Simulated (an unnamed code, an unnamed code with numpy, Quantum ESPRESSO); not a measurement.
# Quantum ESPRESSO and the unnamed code on the carriers of NaCoO2, part 4 of 5

Aim: do two plane-wave programs agree on the gap, masses and deformation potentials of NaCoO2?

Quantum ESPRESSO 7.5 and the unnamed code; DFT PBEsol, scalar-relativistic, plane waves, PseudoDojo stringent norm-conserving pseudopotentials (the session's first sound run).

So far, hole density-of-states mass at 300 K (m_e): step 5 (transport from the interpolated bands, Quantum ESPRESSO) 13.8.

## (8) Modes, infrared intensities and the static constant, Quantum ESPRESSO

The dynamical matrix is diagonalised with the sum rule, and the modes' dipoles give the ionic part of the static constant.

File dynmat.in:

```
&INPUT
  fildyn = 'g.dyn'
  asr    = 'simple'
  fileig = 'dynmat.eig'
  lperm  = .true.
/
```

Started as:

```bash
> dynmat.x -in dynmat.in > dynmat.out
```

Numbers of over 12 decimals in the logs are rounded to 6 here.

The log of the run:

```text
[banner, memory and clock lines left out]
Program DYNMAT v.7.5

     Reading Dynamical Matrix from file g.dyn
     ...Force constants read
     ...epsilon and Z* read
     A direction for q was not specified:TO-LO splitting will be absent

     Polarizability (A^3 units)
     multiply by 0.284646 for Clausius-Mossotti correction
        28.517090    0.000000    0.000000
         0.000000   28.517090    0.000000
         0.000000    0.000000   10.845769

     IR activities are in (D/A)^2/amu units

# mode   [cm-1]    [THz]      IR
    1     -0.00   -0.0000    0.0000
    2     -0.00   -0.0000    0.0000
    3      0.00    0.0000    0.0000
    4    152.50    4.5720    0.5988
    5    152.50    4.5720    0.5988
    6    330.67    9.9134    3.4512
    7    446.96   13.3994    0.0000
    8    446.96   13.3994    0.0000
    9    531.53   15.9348    3.6568
   10    533.62   15.9975   12.1955
   11    533.62   15.9975   12.1955
   12    571.14   17.1225    0.0000

Electronic dielectric permittivity tensor (relative, adimensional)
        10.502157    0.000000    0.000000
         0.000000   10.502157    0.000000
         0.000000    0.000000    4.613910

 ... with zone-center polar mode contributions
        14.380236    0.000000   -0.000000
         0.000000   14.380236   -0.000000
        -0.000000   -0.000000    7.130865

93 [cm-1]
 ( -0.000000   0.000000     0.000000   0.000000    -0.000000   0.000000   )
 ( -0.000000   0.000000    -0.000000   0.000000     0.000000   0.000000   )
 ( -0.197504   0.000000    -0.678964   0.000000     0.000000   0.000000   )
 (  0.197504   0.000000     0.678964   0.000000     0.000000   0.000000   )
     freq (    8) =      13.399443 [THz] =     446.957293 [cm-1]
 (  0.000000   0.000000     0.000000   0.000000     0.000000   0.000000   )
 (  0.000000   0.000000    -0.000000   0.000000     0.000000   0.000000   )
 ( -0.678964   0.000000     0.197504   0.000000    -0.000000   0.000000   )
 (  0.678964   0.000000    -0.197504   0.000000     0.000000   0.000000   )
     freq (    9) =      15.934787 [THz] =     531.527273 [cm-1]
 (  0.000000   0.000000     0.000000   0.000000    -0.055006   0.000000   )
 (  0.000000   0.000000     0.000000   0.000000     0.376505   0.000000   )
 ( -0.000000   0.000000    -0.000000   0.000000    -0.653918   0.000000   )
 ( -0.000000   0.000000    -0.000000   0.000000    -0.653918   0.000000   )
     freq (   10) =      15.997471 [THz] =     533.618191 [cm-1]
 ( -0.057497   0.000000     0.025940   0.000000     0.000000   0.000000   )
 ( -0.306424   0.000000     0.138242   0.000000     0.000000   0.000000   )
 (  0.605675   0.000000    -0.273249   0.000000    -0.000000   0.000000   )
 (  0.605675   0.000000    -0.273249   0.000000     0.000000   0.000000   )
     freq (   11) =      15.997471 [THz] =     533.618191 [cm-1]
 ( -0.025940   0.000000    -0.057497   0.000000    -0.000000   0.000000   )
 ( -0.138242   0.000000    -0.306424   0.000000     0.000000   0.000000   )
 (  0.273249   0.000000     0.605675   0.000000    -0.000000   0.000000   )
 (  0.273249   0.000000     0.605675   0.000000    -0.000000   0.000000   )
     freq (   12) =      17.122488 [THz] =     571.144738 [cm-1]
 ( -0.000000   0.000000    -0.000000   0.000000    -0.000000   0.000000   )
 ( -0.000000   0.000000    -0.000000   0.000000     0.000000   0.000000   )
 (  0.000000   0.000000     0.000000   0.000000    -0.707107   0.000000   )
 ( -0.000000   0.000000     0.000000   0.000000     0.707107   0.000000   )
 **************************************************************************
```

Unit eigenvectors of the mass-weighted matrix after the sum rule; no LO-TO term. Modes at Γ, with each element's share of the kinetic energy:

| mode | frequency (cm⁻¹) | symmetry | Na % | Co % | O % |
| --- | --- | --- | --- | --- | --- |
| 1 | 0.0 | E_u L_3' I | 20 | 52 | 28 |
| 2 | 0.0 | E_u L_3' I | 20 | 52 | 28 |
| 3 | 0.0 | A_2u L_2' I | 20 | 52 | 28 |
| 4 | 152.5 | E_u L_3' I | 79 | 16 | 4 |
| 5 | 152.5 | E_u L_3' I | 79 | 16 | 4 |
| 6 | 330.7 | A_2u L_2' I | 80 | 10 | 10 |
| 7 | 447.0 | E_g L_3 R | 0 | 0 | 100 |
| 8 | 447.0 | E_g L_3 R | 0 | 0 | 100 |
| 9 | 531.5 | A_2u L_2' I | 0 | 38 | 62 |
| 10 | 533.6 | E_u L_3' I | 0 | 32 | 68 |
| 11 | 533.6 | E_u L_3' I | 0 | 32 | 68 |
| 12 | 571.1 | A_1g L_1 R | 0 | 0 | 100 |

Each mode apart, no LO-TO term. Lines of the infrared spectrum (strongest = 100):

| position (cm⁻¹) | lines merged | label | IR intensity, relative |
| --- | --- | --- | --- |
| 152 | 2 | E_u L_3' I | 4.9 |
| 331 | 1 | A_2u L_2' I | 14 |
| 447 | 2 | E_g L_3 R | 0.0 |
| 532 | 1 | A_2u L_2' I | 15 |
| 534 | 2 | E_u L_3' I | 100 |
| 571 | 1 | A_1g L_1 R | 0.0 |

ε₀ (ions relaxed, fixed cell):

```
14.38  0.00  0.00
 0.00 14.38  0.00
 0.00  0.00  7.13
```

The highest mode in this list at Γ, 571.1 cm⁻¹, is mostly motion of O (100 % of the kinetic energy). The infrared spectrum is led by the line at 534 cm⁻¹ (E_u L_3' I), followed by 532 (A_2u L_2' I) and 331 (A_2u L_2' I).

## (9) Bands over the whole zone, the unnamed code

This step: DFT PBEsol, scalar-relativistic, plane waves, PAW (unnamed code).

File input.yaml:

```yaml
crystal:
  lattice:
    - [2.8600700195, 0.0, 0.0]
    - [-1.4300350097, 2.4768932935, 0.0]
    - [0.0, 0.0, 5.323643106]
  atoms:
    - { symbol: Na, position: [0.0, 0.0, 0.5] }
    - { symbol: Co, position: [0.0, 0.0, 0.0] }
    - { symbol: O, position: [0.3333333333, 0.6666666667, 0.1851380234] }
    - { symbol: O, position: [0.6666666667, 0.3333333333, 0.8148619766] }
kpoints:
  mp_grid: { grid: [9, 9, 6] }
  band_path:
    path:
      - [[0.0, 0.0, 0.0], [0.5, 0.0, 0.0], [0.33333333, 0.33333333, 0.0], [0.0, 0.0, 0.0], [0.0, 0.0, 0.5], [0.5, 0.0, 0.5], [0.33333333, 0.33333333, 0.5], [0.0, 0.0, 0.5]]
      - [[0.5, 0.0, 0.5], [0.5, 0.0, 0.0]]
      - [[0.33333333, 0.33333333, 0.5], [0.33333333, 0.33333333, 0.0]]
    npoints: 8
hamiltonian:
  xc: pbesol
scf:
  occupations: { method: gaussian, width: 0.01 }
  n_extra_bands: 10
output:
  eigenvalues: true
  boltztrap: { nscf_kmesh: [18, 18, 8] }
checkpoint:
  read: start.run
  write: ck
  compress: false
  write_wavefunctions: false
  write_every: 100000
```

Started as:

```bash
> dft run input.yaml --threads 4 --pin off --max-ram 9216MiB --backend cpu --events-out ev --progress --plain --runs-dir out
```

The log of the run:

```text
Warning: checkpoint.read: basis.xc_grid differs: saved 2, current 1 (points along each axis for each point of the dense box; where the key is left out runs that use forces, runs that use the stress, dielectric runs by a finite field, finite-displacement phonons, runs of phonons.displacement_patterns under a GGA or a meta-GGA, phonons by method: dfpt, dielectric runs by the response, runs on support functions, runs on [...]
[...]
--- Band table (eV; the first three rows and the last of 62) ---
  k-point 0: bands = [... 15 lower, 8.6960, 9.7529, 9.7529, 10.5596, 12.9951, 12.9951, 14.2738, 18.9212, ... 6 higher]
  k-point 1: bands = [... 15 lower, 8.6849, 9.7535, 9.7535, 10.6449, 13.0044, 13.0044, 14.5809, 18.7642, ... 6 higher]
  k-point 2: bands = [... 15 lower, 8.6635, 9.7548, 9.7548, 10.7649, 13.0229, 13.0229, 15.3131, 18.2319, ... 6 higher]
  k-point 61: bands = [... 15 lower, 6.6893, 9.9964, 10.6835, 10.6835, 12.4306, 12.4306, 19.4142, 19.4142, ... 6 higher]
[key lines of the parts left out:]
SCF converged after 2 iterations
Free energy (F): -7690.700209 eV
Fermi energy:    11.408265 eV
```

Elapsed: 3.8 s, on 4 threads; peak memory 0.39 GiB.

Numbers from this step:

```yaml
free_energy: -7690.7002 eV
energy_per_atom: -1922.6751 eV
gap_on_the_ground_state_mesh: 0.9746 eV
direct_gap_on_the_ground_state_mesh: 0.9853 eV
```

Electronic bands along the path, in eV, zero at the Fermi level of the run; v1 is the highest filled band, c1 the lowest empty one:

| point | v4 | v3 | v2 | v1 | c1 | c2 | c3 |
| --- | --- | --- | --- | --- | --- | --- | --- |
| Γ | -2.71 | -1.66 | -1.66 | -0.85 | 1.59 | 1.59 | 2.87 |
| halfway | -3.03 | -1.42 | -0.92 | -0.66 | 0.73 | 1.39 | 4.72 |
| M | -4.14 | -1.64 | -1.05 | -0.76 | 1.12 | 1.51 | 7.01 |
| halfway | -4.24 | -1.43 | -0.94 | -0.69 | 1.05 | 1.09 | 7.53 |
| K | -4.50 | -1.44 | -0.69 | -0.69 | 0.88 | 0.88 | 8.32 |
| halfway | -3.12 | -1.28 | -0.78 | -0.72 | 0.94 | 0.96 | 5.23 |
| Γ | -2.71 | -1.66 | -1.66 | -0.85 | 1.59 | 1.59 | 2.87 |
| halfway | -2.73 | -1.65 | -1.65 | -0.70 | 1.60 | 1.60 | 3.51 |
| A | -2.75 | -1.65 | -1.65 | -0.60 | 1.62 | 1.62 | 4.42 |
| halfway | -3.29 | -1.45 | -0.92 | -0.54 | 0.52 | 1.39 | 5.39 |
| L | -3.97 | -1.65 | -1.05 | -0.77 | 1.15 | 1.50 | 6.95 |
| halfway | -4.12 | -1.43 | -0.93 | -0.74 | 1.14 | 1.15 | 7.25 |
| H | -4.72 | -1.41 | -0.72 | -0.72 | 1.02 | 1.02 | 8.01 |
| halfway | -3.25 | -1.24 | -0.89 | -0.63 | 0.67 | 1.09 | 5.63 |
| A | -2.75 | -1.65 | -1.65 | -0.60 | 1.62 | 1.62 | 4.42 |
| jump to L | -3.97 | -1.65 | -1.05 | -0.77 | 1.15 | 1.50 | 6.95 |
| halfway | -4.09 | -1.65 | -1.05 | -0.76 | 1.14 | 1.50 | 6.88 |
| M | -4.14 | -1.64 | -1.05 | -0.76 | 1.12 | 1.51 | 7.01 |
| jump to H | -4.72 | -1.41 | -0.72 | -0.72 | 1.02 | 1.02 | 8.01 |
| halfway | -4.61 | -1.42 | -0.71 | -0.71 | 0.95 | 0.95 | 8.16 |
| K | -4.50 | -1.44 | -0.69 | -0.69 | 0.88 | 0.88 | 8.32 |

The electronic bands as a text plot (rows in eV, shown from -5.5 to 2.9 only):

```
    2.7 |+                     +
    2.3 |
    2.0 |
    1.6 |+++    ++            ++++++++    ++            +++++
    1.3 | ++++++  +        ++++     + ++++ +++       ++++ ++
    0.9 |   + ++++++++++++++         +   ++   +++++++ ++    +++++
    0.6 |    +                        +++           ++
    0.2 |
   -0.1 |
   -0.4 |               *         ******             *****
   -0.8 |*************************     **************     *******
   -1.1 |  **   ***     ******       **   ***     ******  ***
   -1.5 |***************    **********************    ***********
   -1.8 |
   -2.2 |
   -2.5 |*                     *
   -2.9 | ****             **** *****                   **
   -3.2 |***  *           * ****     * **           *****
   -3.6 |   *  *         *      *    **  *         *  **
   -3.9 |  * ****       *  ***   *   * ** ***     *  ***  **
   -4.3 |       ********  *       ***    ******  *  *   *****
   -4.6 |   *      ***   *            *      *****   *       ****
   -5.0 |           *****  *           * ****  * ****     ***
   -5.3 |    *******    ***             *    **
         Γ       M   K         Γ   A       L   H        A|L M|H K
```

On this path the gap is indirect, 1.00 eV, with the valence top between A and L and the conduction bottom between A and L. The least direct gap is 1.06 eV.

## (10) Effective masses, the unnamed code

input.yaml, the sections that differ from step 9:

```yaml
kpoints:
  mp_grid: { grid: [9, 9, 6] }
output:
  eigenvalues: true
  eigenstates:
    kpoints:
      - [0.0, 0.265121195, 0.333062242]
      - [0.003641554, 0.263300418, 0.333062242]
      - [0.0, 0.268274874, 0.333062242]
      - [0.0, 0.265121195, 0.339840515]
      - [0.002574968, 0.266063699, 0.333062242]
      - [0.002574968, 0.261603724, 0.333062242]
      - [0.002574968, 0.263833711, 0.337855205]
      - [0.002574968, 0.263833711, 0.328269279]
      [... 151 more points cut here ...]
# crystal, hamiltonian, scf, checkpoint: as in step 9
```

The log of the run:

```text
[...]
Crystal: 4 atoms, lattice volume = 37.713 Å³
Basis set: ecut = 420 eV, 737 PW (Γ)
Bands: 29, of which v1, the nominal top of the filled ones, is band 19 counted from 1 (18 counted from 0)
Symmetry: 12 space group operations
[...]
k-points: 62 of 486
[...]
--- Band table (eV; the first three rows and the last of 62) ---
  k-point 0: bands = [... 15 lower, 8.6960, 9.7529, 9.7529, 10.5596, 12.9951, 12.9951, 14.2738, 18.9212, ... 6 higher]
  k-point 1: bands = [... 15 lower, 8.6849, 9.7535, 9.7535, 10.6449, 13.0044, 13.0044, 14.5809, 18.7642, ... 6 higher]
  k-point 2: bands = [... 15 lower, 8.6635, 9.7548, 9.7548, 10.7649, 13.0229, 13.0229, 15.3131, 18.2319, ... 6 higher]
  k-point 61: bands = [... 15 lower, 6.6893, 9.9964, 10.6835, 10.6835, 12.4306, 12.4306, 19.4142, 19.4142, ... 6 higher]
[key lines of the parts left out:]
SCF converged after 2 iterations
Free energy (F): -7690.700209 eV
Fermi energy:    11.408265 eV
```

The job ended after 2.5 s (4 threads; peak memory 0.35 GiB; 8.8 s of CPU time).

This step gave:

| Property | Result |
| --- | --- |
| gap | 0.8914 eV |
| least direct gap at the extrema | 0.9396 eV |

Principal masses from central differences at 0.008 and 0.03 1/Å; none where several bands meet, where no mass tensor could be fitted or where the gap at the point is too small for a parabola; further search points (duplicates, points on the flank of a listed extremum, points without a mass tensor) are left out. Band extrema:

| band | point | k1 | k2 | k3 | valleys in the zone | degeneracy | E - E_VBM (eV) | direct gap there (eV) | m1 (m_e) | m2 (m_e) | m3 (m_e) | DOS mass of one valley (m_e) | conductivity mass (m_e) | non-parabolicity (1/eV) |
| --- | --- | --- | --- | --- | --- | --- | --- | --- | --- | --- | --- | --- | --- | --- |
| conduction | (0,0.27,0.33) | 0 | 0.2651 | 0.3331 | 6 | 1 | 0.8914 | 0.9396 | 0.626 | 1.31 | 1.37 | 1.04 | 0.97 | - |
| valence | (0,0.19,0.44) | 0 | 0.186 | 0.4373 | 6 | 1 | 0 | 1.147 | 1.77 | 4.45 | 12.8 | 4.65 | 3.46 | - |

Cartesian directions of the cell. Directional masses, by row:

| band | point | branch from the edge | offset from the edge (eV) | m along 100 (m_e) | m along 010 (m_e) | m along 001 (m_e) | m along 110 (m_e) | m along 101 (m_e) | m along 011 (m_e) | m along 111 (m_e) |
| --- | --- | --- | --- | --- | --- | --- | --- | --- | --- | --- |
| conduction | (0,0.27,0.33) | 1 | 0 | 1.37 | 0.632 | 1.28 | 0.866 | 1.32 | 0.772 | 0.902 |
| valence | (0,0.19,0.44) | 1 | 0 | 12.6 | 2.51 | 2.55 | 4.2 | 4.26 | 1.77 | 2.49 |

The refined gap is 0.891 eV, 83 meV under the value on the ground-state mesh, which misses an extremum.

## (11) Transport from the interpolated bands, the unnamed code

This step: DFT PBEsol, scalar-relativistic, plane waves, PAW (unnamed code with numpy post-processing).

This step gave:

| Item | Value |
| --- | --- |
| hole density-of-states mass at 300 K | 13.6 m_e, all valleys |
| electron density-of-states mass at 300 K | 3.63 m_e, all valleys; rough where light |
| gap used | 0.8914 eV |

Mean of the diagonal. The Seebeck coefficient by n-type doping:

| n-type doping (cm^-3) | 300 K (μV/K) | 600 K (μV/K) | 900 K (μV/K) |
| --- | --- | --- | --- |
| 1.0e17 | -856 | -609 | -408 |
| 1.0e18 | -658 | -725 | -421 |
| 3.0e18 | -564 | -655 | -445 |
| 1.0e19 | -460 | -555 | -492 |
| 3.0e19 | -366 | -461 | -491 |
| 1.0e20 | -266 | -358 | -411 |
| 3.0e20 | -181 | -267 | -321 |
| 1.0e21 | -103 | -175 | -223 |

Mean of the diagonal. Table of Seebeck coefficient by p-type doping:

| p-type doping (cm^-3) | 300 K (μV/K) | 600 K (μV/K) | 900 K (μV/K) |
| --- | --- | --- | --- |
| 1.0e17 | 990 | -424 | -405 |
| 1.0e18 | 792 | 472 | -390 |
| 3.0e18 | 697 | 712 | -355 |
| 1.0e19 | 593 | 663 | -196 |
| 3.0e19 | 499 | 573 | 211 |
| 1.0e20 | 395 | 470 | 456 |
| 3.0e20 | 301 | 376 | 413 |
| 1.0e21 | 199 | 274 | 316 |

The hot, lightly doped rows show conduction by both carriers. Its onset is set by the gap, which a semilocal level does not get right.

Settings: bands on 18×18×8 points, 1509 star functions (5 a point), sums on 96×96×48; no shift of the gap.

The thermal density-of-states mass of electrons, 3.6 mₑ, agrees with 3.4 mₑ from the curvature and the valley count.

[end of part 4 of 5]

[Launcher and loader lines and one remark on files are left out of these logs.]

[Logs are printed without paths, hosts, clocks, repeated set-up lines and the standing remarks that a program may print on its own settings, such as how far it seeks lower states.]

[Hosts, paths, dates, database ids (printed as entryN), source tags and the programs' standing remarks are cut or masked in the printed files.]
